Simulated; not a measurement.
## SiC (P6_3mc): V_C (site 2), q = 0

How does the lattice of SiC (P6_3mc) respond to V_C (site 2) at charge 0, and which states lie at the filling edge? The model is a cell of 108 host atoms with 1 C taken out.

Main program and level: unnamed code; plane-wave PAW DFT, r2SCAN and PBEsol; relaxation and single points of a defect supercell.

## (1) Set-up

The cell holds 107 atoms: 54 Si and 53 C. Cell: a = 9.236 Å, b = 9.236 Å, c = 15.108 Å, α = 90.0°, β = 90.0°, γ = 120.0°. It derives from SiC (space group P6_3mc). Nearest the centre at fractional (0.667, 0.667, 0.374): Si62 at 1.88 Å, Si98 at 1.88 Å, Si50 at 1.88 Å, Si101 at 1.89 Å, C70 at 3.08 Å, C105 at 3.08 Å, C58 at 3.08 Å, C8 at 3.08 Å.

The host's dielectric constants go in as inputs: (7.09, 7.09, 7.35) for the electrons alone, (10.43, 10.43, 10.95) with the ions, computed on the host (DFPT, PBEsol, on the r2SCAN cell), and a cell off the functional's own equilibrium shifts the ionic part.

The cell's shortest repeat is 9.2 Å.

The total moment is held at 2 μB.

## (2) Geometry, r2SCAN

Random displacements of about 0.05 Å break the site symmetry at the start, so that the relaxation can reach a distorted minimum if there is one. Forces are taken at one point at (¼, ¼, ¼). The moment is locked at 2 μB to get this spin state; other moments, where tried, are runs of their own.

File q0_M2.relax/input.yaml:

```yaml
crystal:
  lattice:
    - [3.07866498, 0.0, 0.0]
    - [-1.53933249, 2.66620208, 0.0]
    - [0.0, 0.0, 15.1078644]
  atoms:
    - { symbol: Si, position: [0.33333333, 0.66666667, 0.8329854] }
    - { symbol: Si, position: [0.66666667, 0.33333333, 0.3329854] }
    - { symbol: Si, position: [0.66666667, 0.33333333, 0.66650102] }
    - { symbol: Si, position: [0.33333333, 0.66666667, 0.16650102] }
    - { symbol: Si, position: [0.0, 0.0, 0.49972248] }
    - { symbol: Si, position: [0.0, 0.0, 0.99972248] }
    - { symbol: C, position: [0.0, 0.0, 0.87436694] }
    - { symbol: C, position: [0.0, 0.0, 0.37436694] }
    - { symbol: C, position: [0.33333333, 0.66666667, 0.70799668] }
    - { symbol: C, position: [0.66666667, 0.33333333, 0.20799668] }
    - { symbol: C, position: [0.66666667, 0.33333333, 0.54152848] }
    - { symbol: C, position: [0.33333333, 0.66666667, 0.04152848] }
  supercell: [3, 3, 1]
  defects: [{ vacancy: 103 }]
basis:
  ecutwfc: 500
  xc_grid: 2
hamiltonian:
  xc: r2scan
  pseudopotentials: { kind: paw, paw: { folder: soft_1 } }
kpoints:
  mp_grid: { grid: [1, 1, 1], shift: [0.25, 0.25, 0.25] }
magnetization:
  spin_polarized: true
  initial_magnetization: 2
  spin_locking: { lock_magnetization: hard }
scf:
  occupations: { method: fixed }
  max_iter: 80
output:
  forces: true
  charged_corrections:
    epsilon: [7.09, 7.09, 7.35]
    static_epsilon: [10.43, 10.43, 10.95]
relax:
  f_tol: 0.02
  max_steps: 80
  random_displacement: { amplitude: 0.05, seed: 7415 }
checkpoint:
  write: "../q0_M2.relax.run"
  compress: false
  write_wavefunctions: true
  write_every: 100000
```

On the command line:

```
> dft run input.yaml --threads 8 --pin off --max-ram 15073MiB --backend cpu --events-out ev --progress --plain --runs-dir out
```

Numbers of over 12 decimals in the logs are rounded to 6 here.

The program printed:

```text
[... repeated set-up lines and file paths are left out, and long positions are rounded to six places ...]
Warning: This run holds its total moment fixed (magnetization.spin_locking.lock_magnetization: hard) and mixes its density by anderson or broyden (scf.mixing.algorithm, typed or taken by auto). [...]
Engine: dft, aarch64-unknown-linux-gnu
Pseudopotentials: kind: paw
Pseudopotential: Si, paw, valence charge 4, recommended cutoff 500 eV (meta_gga), soft_1/Si.paw
Pseudopotential: C, paw, valence charge 4, recommended cutoff 500 eV (meta_gga), soft_1/C.paw
Functional definition: r2SCAN
  parameter k0 = 0.174
  parameter k1 = 0.065
  parameter a1 = 4.9479
  exchange = r2scan_x(k0 = k0, k1 = k1, a1 = a1)
  correlation = r2scan_c
Crystal: 107 atoms, lattice volume = 1116.095 Å³
Basis set: ecut = 500 eV, 28399 PW (Γ), exchange–correlation on 144×144×240 points (8 copies of the dense FFT grid, shifted against one another)
Bands: 322, of which v1, the nominal top of the filled ones, is band 214 counted from 1 (213 counted from 0)
Symmetry: 1 space group operations
k-points: 1
Non-local potential: Si, projectors of the file, l = 0: 2, l = 1: 2, l = 2: 1
Non-local potential: C, projectors of the file, l = 0: 2, l = 1: 2, l = 2: 1
PAW form: soft (Blöchl's): semilocal exchange-correlation on the pseudo side does not see the compensation charge
PAW frozen core: Si, regenerated for the run's functional (the file was generated under x = pbe(κ = 0.804, μ = 0.219515), c = pbe(β = 0.066725))
PAW frozen core: C, regenerated for the run's functional (the file was generated under x = pbe(κ = 0.804, μ = 0.219515), c = pbe(β = 0.066725))
PAW one-centre angular grid: Si, 302 points (default); XC on 160 Gauss nodes
PAW one-centre angular grid: C, 302 points (default); XC on 219 of its mesh's 2255 points in the sphere
Initial density: superposition of atomic densities (chi_scale 0.1, normalization cell)
Starting moments: Σ|m| = 2 μB on 107 of 107 sites
Initial wavefunctions: pseudopotential atomic-orbital guess
Functional: x = r2scan, c = r2scan; τ floored in thin density (d = 2e-4 eV/Å³)
SCF iter   1: F=—  HF=-47947.604182 eV  |F-HF|=—  |Δ(HF+E_count)|=         —  Δρ=7.20e-2 (↑7.10e-2 ↓7.20e-2)  dr2=2.87e2  dr2_τ=7.38e0  dr2_m=5.68e-2  M=2.000 μB ∫|m|=2.001 μB  β_m=1.20  ethr=3.10e-3  ⟨swp⟩=5.0  Hψ=2210  notcnv=0  defer=208
preconditioner: auto → Resta (q_TF=auto, 2.325 Å⁻¹)  ε∞=3.8  [insulator: Δε(μ)=0.054 eV  Ē_g=13.672 eV  n_scr=244 (ndim 8)  ℏωp=23.0 eV  f_vac=0.000  ε∞_Penn≈3.8]
spin=Collinear: Resta preconditioning applied to the charge; magnetization (m = ρ↑ − ρ↓) channel mixes plain (no charge-response kernel on spin).
SCF iter   2: F=—  HF=-47891.417671 eV  |F-HF|=—  |Δ(HF+E_count)|=    5.62e1  Δρ=4.14e-2 (↑4.14e-2 ↓4.13e-2)  dr2=9.20e1  dr2_τ=3.87e-1  dr2_m=1.17e-2  M=2.000 μB ∫|m|=2.136 μB  β_m=1.20  ethr=3.10e-3  ⟨swp⟩=3.0  Hψ=1106  notcnv=0  defer=210  κ⁻¹=1.0e0(r=1)
SCF iter   3: F=—  HF=-47874.311316 eV  |F-HF|=—  |Δ(HF+E_count)|=    1.71e1  Δρ=1.58e-2 (↑1.57e-2 ↓1.58e-2)  dr2=7.87e0  dr2_τ=3.43e-2  dr2_m=3.58e-3  M=2.000 μB ∫|m|=2.271 μB  β_m=1.20  ethr=3.10e-3  ⟨swp⟩=3.0  Hψ=996  notcnv=0  defer=211  κ⁻¹=6.2e-2(r=2)
SCF iter   4: F=—  HF=-47875.075586 eV  |F-HF|=—  |Δ(HF+E_count)|=   7.64e-1  Δρ=1.03e-2 (↑1.03e-2 ↓1.03e-2)  dr2=2.75e0  dr2_τ=1.44e-2  dr2_m=3.19e-4  M=2.000 μB ∫|m|=2.242 μB  β_m=1.20  ethr=1.84e-3  ⟨swp⟩=3.0  Hψ=988  notcnv=0  defer=212  κ⁻¹=3.6e-3(r=3)
SCF iter   5: F=—  HF=-47875.540477 eV  |F-HF|=—  |Δ(HF+E_count)|=   4.65e-1  Δρ=1.23e-3 (↑1.23e-3 ↓1.20e-3)  dr2=5.72e-2  dr2_τ=7.19e-4  dr2_m=5.11e-4  M=2.000 μB ∫|m|=2.198 μB  β_m=1.20  ethr=6.43e-4  ⟨swp⟩=3.5  Hψ=876  notcnv=0  defer=211  κ⁻¹=1.2e-4(r=4)
SCF iter   6: F=—  HF=-47875.548599 eV  |F-HF|=—  |Δ(HF+E_count)|=   8.12e-3  Δρ=6.99e-4 (↑6.66e-4 ↓6.99e-4)  dr2=1.66e-2  dr2_τ=9.05e-5  dr2_m=1.32e-4  M=2.000 μB ∫|m|=2.198 μB  β_m=1.20  ethr=1.34e-5  ⟨swp⟩=3.0  Hψ=879  notcnv=0  defer=212  κ⁻¹=5.3e-5(r=5)
SCF iter   7: F=—  HF=-47875.551606 eV  |F-HF|=—  |Δ(HF+E_count)|=   3.01e-3  Δρ=3.81e-4 (↑3.81e-4 ↓3.65e-4)  dr2=3.78e-3  dr2_τ=2.08e-5  dr2_m=3.93e-5  M=2.000 μB ∫|m|=2.200 μB  β_m=1.20  ethr=3.87e-6  ⟨swp⟩=3.0  Hψ=767  notcnv=0  defer=212  κ⁻¹=8.5e-6(r=6)
SCF iter   8: F=—  HF=-47875.552258 eV  |F-HF|=—  |Δ(HF+E_count)|=   6.53e-4  Δρ=1.91e-4 (↑1.91e-4 ↓1.91e-4)  dr2=1.20e-3  dr2_τ=6.19e-6  dr2_m=1.10e-5  M=2.000 μB ∫|m|=2.197 μB  β_m=1.20  ethr=8.83e-7  ⟨swp⟩=2.5  Hψ=866  notcnv=0  defer=212  κ⁻¹=3.6e-6(r=7)
SCF iter   9: F=—  HF=-47875.552564 eV  |F-HF|=—  |Δ(HF+E_count)|=   3.05e-4  Δρ=6.50e-5 (↑4.82e-5 ↓6.50e-5)  dr2=1.28e-4  dr2_τ=4.81e-7  dr2_m=6.17e-6  M=2.000 μB ∫|m|=2.197 μB  β_m=1.20  ethr=2.80e-7  ⟨swp⟩=2.5  Hψ=861  notcnv=0  defer=212  κ⁻¹=6.3e-7(r=8)
SCF iter  10: F=—  HF=-47875.552653 eV  |F-HF|=—  |Δ(HF+E_count)|=   8.93e-5  Δρ=3.70e-5 (↑3.70e-5 ↓3.06e-5)  dr2=5.23e-5  dr2_τ=1.66e-7  dr2_m=4.19e-6  M=2.000 μB ∫|m|=2.198 μB  β_m=1.20  ethr=2.99e-8  ⟨swp⟩=3.0  Hψ=867  notcnv=0  defer=212  κ⁻¹=3.8e-7(r=8)
SCF iter  11: F=—  HF=-47875.552682 eV  |F-HF|=—  |Δ(HF+E_count)|=   2.93e-5  Δρ=3.18e-5 (↑3.18e-5 ↓2.06e-5)  dr2=3.95e-5  dr2_τ=8.42e-8  dr2_m=1.82e-6  M=2.000 μB ∫|m|=2.198 μB  β_m=1.20  ethr=1.22e-8  ⟨swp⟩=3.0  Hψ=863  notcnv=0  defer=212  κ⁻¹=6.4e-7(r=8)
SCF iter  12: F=—  HF=-47875.552692 eV  |F-HF|=—  |Δ(HF+E_count)|=   1.01e-5  Δρ=1.28e-5 (↑1.28e-5 ↓1.26e-5)  dr2=6.63e-6  dr2_τ=2.50e-8  dr2_m=2.26e-7  M=2.000 μB ∫|m|=2.197 μB  β_m=1.20  ethr=2.34e-9  ⟨swp⟩=3.0  Hψ=2201  notcnv=0  κ⁻¹=4.2e-7(r=8)
SCF iter  13: F=—  HF=-47875.552694 eV  |F-HF|=—  |Δ(HF+E_count)|=   2.05e-6  Δρ=5.41e-6 (↑5.41e-6 ↓5.40e-6)  dr2=1.02e-6  dr2_τ=5.51e-9  dr2_m=6.11e-8  M=2.000 μB ∫|m|=2.198 μB  β_m=1.20  ethr=1.55e-9  ⟨swp⟩=4.0  Hψ=1792  notcnv=0  κ⁻¹=3.8e-5(r=8)
SCF iter  14: F=-47875.552695 eV  HF=-47875.552695 eV  |F-HF|=1.44e-7  |Δ(HF+E_count)|=   3.67e-7  Δρ=3.98e-6 (↑3.98e-6 ↓3.33e-6)  dr2=5.33e-7  dr2_τ=2.20e-9  dr2_m=2.43e-8  M=2.000 μB ∫|m|=2.198 μB  ethr=2.39e-10  ⟨swp⟩=4.0  Hψ=1404  notcnv=0
SCF 1 converged in 14 iterations: F = -47875.552695 eV  dr2 = 5.33e-7
  greatest PAW one-centre occupation: 0.672 electrons in one spin orbital (limit 2), on the C atom at site 58 (counted from 0), in its partial waves of l = 0
relax step   1: F+E_penalty+E_count = -47875.55269459 eV  Δ(F+E_penalty+E_count) = +0.000e0 eV  max|allowed force component| = 2.061e0 eV/Å  Δτ_max = 0.0000 Å  (14 SCF iters, dr2 threshold 1.00e-5 eV, accepted)
[... the SCF cycles and remarks between the steps are left out from here to the last step ...]
[...]
relax step   5: F+E_penalty+E_count = -47879.25480144 eV  Δ(F+E_penalty+E_count) = -5.125e-2 eV  max|allowed force component| = 5.027e-2 eV/Å  Δτ_max = 0.0668 Å  (7 SCF iters, dr2 threshold 5.16e-5 eV, accepted)
relax step   6: F+E_penalty+E_count = -47879.25547536 eV  Δ(F+E_penalty+E_count) = -6.739e-4 eV  max|allowed force component| = 2.443e-2 eV/Å  Δτ_max = 0.0040 Å  (8 SCF iters, accepted)
SCF iter   1: F=—  HF=-47879.256047 eV  |F-HF|=—  |Δ(HF+E_count)|=         —  Δρ=4.71e-5 (↑4.71e-5 ↓4.16e-5)  dr2=8.42e-5  dr2_τ=1.63e-5  dr2_m=2.75e-6  M=2.000 μB ∫|m|=2.203 μB  β_m=1.20  ethr=2.38e-7  ⟨swp⟩=4.5  Hψ=1218  notcnv=0  defer=212
SCF iter   2: F=—  HF=-47879.255617 eV  |F-HF|=—  |Δ(HF+E_count)|=   4.30e-4  Δρ=3.36e-5 (↑3.36e-5 ↓3.02e-5)  dr2=4.49e-5  dr2_τ=5.12e-8  dr2_m=3.41e-7  M=2.000 μB ∫|m|=2.203 μB  β_m=1.20  ethr=1.97e-8  ⟨swp⟩=2.0  Hψ=980  notcnv=0  defer=204  κ⁻¹=1.0e0(r=1)
SCF iter   3: F=—  HF=-47879.255612 eV  |F-HF|=—  |Δ(HF+E_count)|=   5.74e-6  Δρ=1.69e-5 (↑1.68e-5 ↓1.69e-5)  dr2=1.14e-5  dr2_τ=2.00e-8  dr2_m=1.37e-8  M=2.000 μB ∫|m|=2.203 μB  β_m=1.20  ethr=1.05e-8  ⟨swp⟩=2.0  Hψ=764  notcnv=0  defer=205  κ⁻¹=2.5e-1(r=2)
SCF iter   4: F=—  HF=-47879.255611 eV  |F-HF|=—  |Δ(HF+E_count)|=   8.84e-7  Δρ=7.95e-6 (↑5.69e-6 ↓7.95e-6)  dr2=1.89e-6  dr2_τ=4.03e-9  dr2_m=5.07e-8  M=2.000 μB ∫|m|=2.203 μB  β_m=1.20  ethr=2.66e-9  ⟨swp⟩=2.0  Hψ=762  notcnv=0  defer=205  κ⁻¹=1.6e-2(r=3)
SCF iter   5: F=—  HF=-47879.255612 eV  |F-HF|=—  |Δ(HF+E_count)|=   1.06e-6  Δρ=2.36e-6 (↑2.30e-6 ↓2.36e-6)  dr2=2.37e-7  dr2_τ=8.69e-10  dr2_m=3.37e-9  M=2.000 μB ∫|m|=2.203 μB  β_m=1.20  ethr=4.41e-10  ⟨swp⟩=3.0  Hψ=874  notcnv=0  defer=204  κ⁻¹=2.0e-3(r=4)
SCF iter   6: F=—  HF=-47879.255612 eV  |F-HF|=—  |Δ(HF+E_count)|=   4.01e-8  Δρ=1.24e-6 (↑1.24e-6 ↓1.24e-6)  dr2=5.65e-8  dr2_τ=1.98e-10  dr2_m=1.04e-9  M=2.000 μB ∫|m|=2.203 μB  β_m=1.20  ethr=2.34e-11  ⟨swp⟩=4.0  Hψ=1827  notcnv=0  κ⁻¹=1.1e-3(r=5)
SCF iter   7: F=-47879.255612 eV  HF=-47879.255612 eV  |F-HF|=4.31e-9  |Δ(HF+E_count)|=   1.62e-8  Δρ=5.96e-7 (↑5.96e-7 ↓5.83e-7)  dr2=1.03e-8  dr2_τ=4.75e-11  dr2_m=1.99e-10  M=2.000 μB ∫|m|=2.203 μB  ethr=1.32e-11  ⟨swp⟩=3.5  Hψ=1402  notcnv=0
SCF 7 converged in 7 iterations: F = -47879.255612 eV  dr2 = 1.03e-8
relax step   7: F+E_penalty+E_count = -47879.25561176 eV  Δ(F+E_penalty+E_count) = -1.364e-4 eV  max|allowed force component| = 1.160e-2 eV/Å  Δτ_max = 0.0028 Å  (7 SCF iters, accepted)
NSCF: frozen V_eff on 1 k-points
the band table was solved once a step of the walk had ended and its energy, with any forces and stress, was formed, with the checks that follow a solve (3407 applications of the Hamiltonian). They found nothing against the state; [...]
iter 1 solved again at ethr=2.40e-12 eV; its pass at ethr=3.10e-3 eV (dr2=1.03e-8 eV) is discarded
SCF iter   1: F=—  HF=-47879.255612 eV  |F-HF|=—  |Δ(HF+E_count)|=         —  Δρ=5.96e-7 (↑5.96e-7 ↓5.83e-7)  dr2=1.03e-8  dr2_τ=4.74e-11  dr2_m=1.99e-10  M=2.000 μB ∫|m|=2.203 μB  β_m=1.20  ethr=2.40e-12  ⟨swp⟩=1.5  Hψ=1984  notcnv=0
SCF iter   2: F=-47879.255612 eV  HF=-47879.255612 eV  |F-HF|=2.55e-9  |Δ(HF+E_count)|=   3.32e-9  Δρ=4.34e-7 (↑4.34e-7 ↓4.26e-7)  dr2=5.69e-9  dr2_τ=2.45e-11  dr2_m=2.13e-11  M=2.000 μB ∫|m|=2.203 μB  ethr=2.40e-12  ⟨swp⟩=3.0  Hψ=1083  notcnv=0
SCF 8 converged in 2 iterations: F = -47879.255612 eV  dr2 = 5.69e-9
NSCF: frozen V_eff on 1 k-points
the band table was solved once a step of the walk had ended and its energy, with any forces and stress, was formed, with the checks that follow a solve (2088 applications of the Hamiltonian). They found nothing against the state; [...]
SCF converged after 2 iterations
Stability not checked: this state was not tested for a lower state beside it, because the mixer in use, unlike msr1, does not test its closes by its own steps (another_mixer; see scf.mixing.algorithm and scf.lower_state_search)
Magnetization: 2.0000 μB (215.0000 up, 213.0000 down)
Absolute magnetization: 2.2093 μB (∫|ρ↑−ρ↓|, with the PAW one-centre terms)
Spin contamination: 0.0161 ħ² per cell (⟨S²⟩ above its minimum at these occupations)
Per-site moments (μB) at R_I (Å): [(5.645673972036185e-5, 0.776650), (0.015578, 0.771024), (-0.000159263, 0.776821), [... 104 left out ...]
Free energy (F): -47879.255612 eV
Harris-Foulkes:  -47879.255612 eV  (|F-HF|=2.55e-9)
Internal energy: -47879.255612 eV  (E = F + TS)
E sigma→0 (E₀):  -47879.255612 eV
Fermi energy:    10.729660 (↑ 10.729660, ↓ 8.989946) eV
--- Per-component energies (eV) ---
  E_band       = 1333.087955
  E_kinetic    = 7110.360544
  E_local      = -5196.614142  (includes V_loc(G=0)·N_el)
  E_nonlocal   = 2356.172325
  E_hartree    = 1779.283046
  E_xc         = -5426.645597
  E_vxc        = -6291.997369  (∫ρ·V_xc dr)
  E_paw        = -33371.843078  (= ΣΔE_a)
  E_vpaw       = -495.927068  (= ΣTr[D̂ρ^β])
  E_aug_tail   = 0.000798  (compensation charges beyond the density's cutoff)
  E_vtau       = 292.526819  (kinetic-family band-sum trace: ∫τ·v_τ [+ j·A + Jᵃ·Aᵃ] dr)
  E_ewald      = -15124.529105
  E_core_change = -5.440403  (= ΣΔE_core)
  E_smearing   = -0.000000  (= −TS)
  E_closure    = -0.000000  (closes the sum)
  Σ components = -47879.255612   (vs F -47879.255612, Δ=0.00e0)
--- Forces (eV/Å), atoms counted from 1 ---
  atom   1  Si    -0.00087155     0.00031460    -0.00124991
  atom   2  Si    -0.00287819     0.00069163    -0.00160968
  [... 5 atoms left out ...]
  atom   8  C      0.00115842     0.00009184    -0.00090066
  [... 41 atoms left out ...]
  atom  50  Si     0.00092485    -0.01133209    -0.00956408
  [... 7 atoms left out ...]
  atom  58  C     -0.00155820    -0.00119270     0.00042605
  [... 3 atoms left out ...]
  atom  62  Si     0.01163826     0.00414035    -0.00002531
  [... 5 atoms left out ...]
  atom  68  C      0.00352285    -0.00507137     0.00008633
  [... 1 atom left out ...]
  atom  70  C      0.00154628    -0.00303686    -0.00034884
  [... 9 atoms left out ...]
  atom  80  C     -0.00080145     0.00126251    -0.00157438
  [... 17 atoms left out ...]
  atom  98  Si    -0.01047485     0.00428559    -0.00438726
  [... 2 atoms left out ...]
  atom 101  Si    -0.00216987     0.00446583     0.00486241
  [... 3 atoms left out ...]
  atom 105  C      0.00180450     0.00000682    -0.00083996
  [... 2 atoms left out ...]
  max |Σ_I F_I| component: 9.32e-2 eV/Å
--- Band table (eV) ---
  k-point 0 ↑: bands = ["-6.4914", "-6.2170", "-6.0114", "-5.9886", [... 314 left out ...] "17.9889", "18.0098", "18.0357", "18.0708"]
  k-point 0 ↓: bands = ["-6.4771", "-6.1998", "-6.0033", "-5.9684", [... 314 left out ...] "18.0236", "18.0413", "18.0740", "18.1128"]
--- Relaxed structure (7 steps of the walk, 7 accepted, 0 SCFs on fresh bases) ---
  F+E_penalty+E_count = -47879.25561176 eV   max|allowed force component| = 1.160e-2 eV/Å
  atoms:
    - { symbol: Si, position: [0.111657, 0.221465, 0.833150] }
    - { symbol: Si, position: [0.221657, 0.111575, 0.333417] }
    [... 5 atoms left out ...]
    - { symbol: C, position: [0.001846, 0.005255, 0.375372] }
    [... 41 atoms left out ...]
    - { symbol: Si, position: [0.547005, 0.448430, 0.333694] }
    [... 7 atoms left out ...]
    - { symbol: C, position: [0.554449, 0.445611, 0.208281] }
    [... 3 atoms left out ...]
    - { symbol: Si, position: [0.561010, 0.772057, 0.329775] }
    [... 5 atoms left out ...]
    - { symbol: C, position: [0.335513, 0.666623, 0.374407] }
    [... 1 atom left out ...]
    - { symbol: C, position: [0.555099, 0.777993, 0.205928] }
    [... 9 atoms left out ...]
    - { symbol: C, position: [0.666513, -0.002391, 0.374404] }
    [... 17 atoms left out ...]
    - { symbol: Si, position: [0.885276, 0.786358, 0.333495] }
    [... 2 atoms left out ...]
    - { symbol: Si, position: [0.669412, 0.663521, 0.501438] }
    [... 3 atoms left out ...]
    - { symbol: C, position: [0.887672, 0.778716, 0.208166] }
    [... 2 atoms left out ...]
```

Elapsed: 8.1 min, on 8 threads of Arm Neoverse N1, shared host; peak memory 5.3 GiB; 62 min of CPU time.

Relaxation path:

```csv
step,energy less that of the first step (eV),largest force component (eV/Å)
1,0.0000,2.0613
2,-2.7970,1.1277
3,-3.4785,1.1376
4,-3.6509,0.5084
5,-3.7021,0.0503
6,-3.7028,0.0244
7,-3.7029,0.0116
```

The atoms that moved most (Å, from the sites as typed, ahead of the random displacement, the mean shift of all atoms taken out):

```csv
atom,dx,dy,dz,length
Si62,0.077,-0.045,-0.053,0.104
Si50,-0.097,0.033,0.007,0.103
Si98,-0.073,0.069,0.004,0.101
C92,-0.043,0.038,0.004,0.058
C32,-0.054,0.019,0.004,0.057
Si101,0.040,-0.024,0.022,0.052
C8,-0.007,0.043,0.011,0.045
C56,-0.040,-0.015,0.011,0.045
```

The largest force component ends at 0.0116 eV/Å, within the tolerance of 0.02 eV/Å. The energy fell by 3.70 eV, counted from the randomly displaced start.

Neighbours of the ideal centre at the end:

```csv
atom,distance (Å)
Si62,1.818
Si50,1.853
Si98,1.857
Si101,1.920
C92,3.025
C32,3.025
C80,3.057
C68,3.058
C71,3.067
C58,3.070
C105,3.071
C70,3.107
C8,3.112
C56,3.113
```

(Continued in part 2 of 2.)

[Logs are printed without paths, hosts, clocks, repeated set-up lines and the standing remarks that a program may print on its own settings, such as how far it seeks lower states.]

[Hosts, paths, dates, database ids (printed as entryN), source tags and the programs' standing remarks are cut or masked in the printed files.]

[A defect's name tells the site on which it was built; relaxed atoms can leave that site.]

[For some hosts the program warned that the k-mesh of the response run may be too coarse for force constants and the static dielectric constant; such warnings are not shown here.]
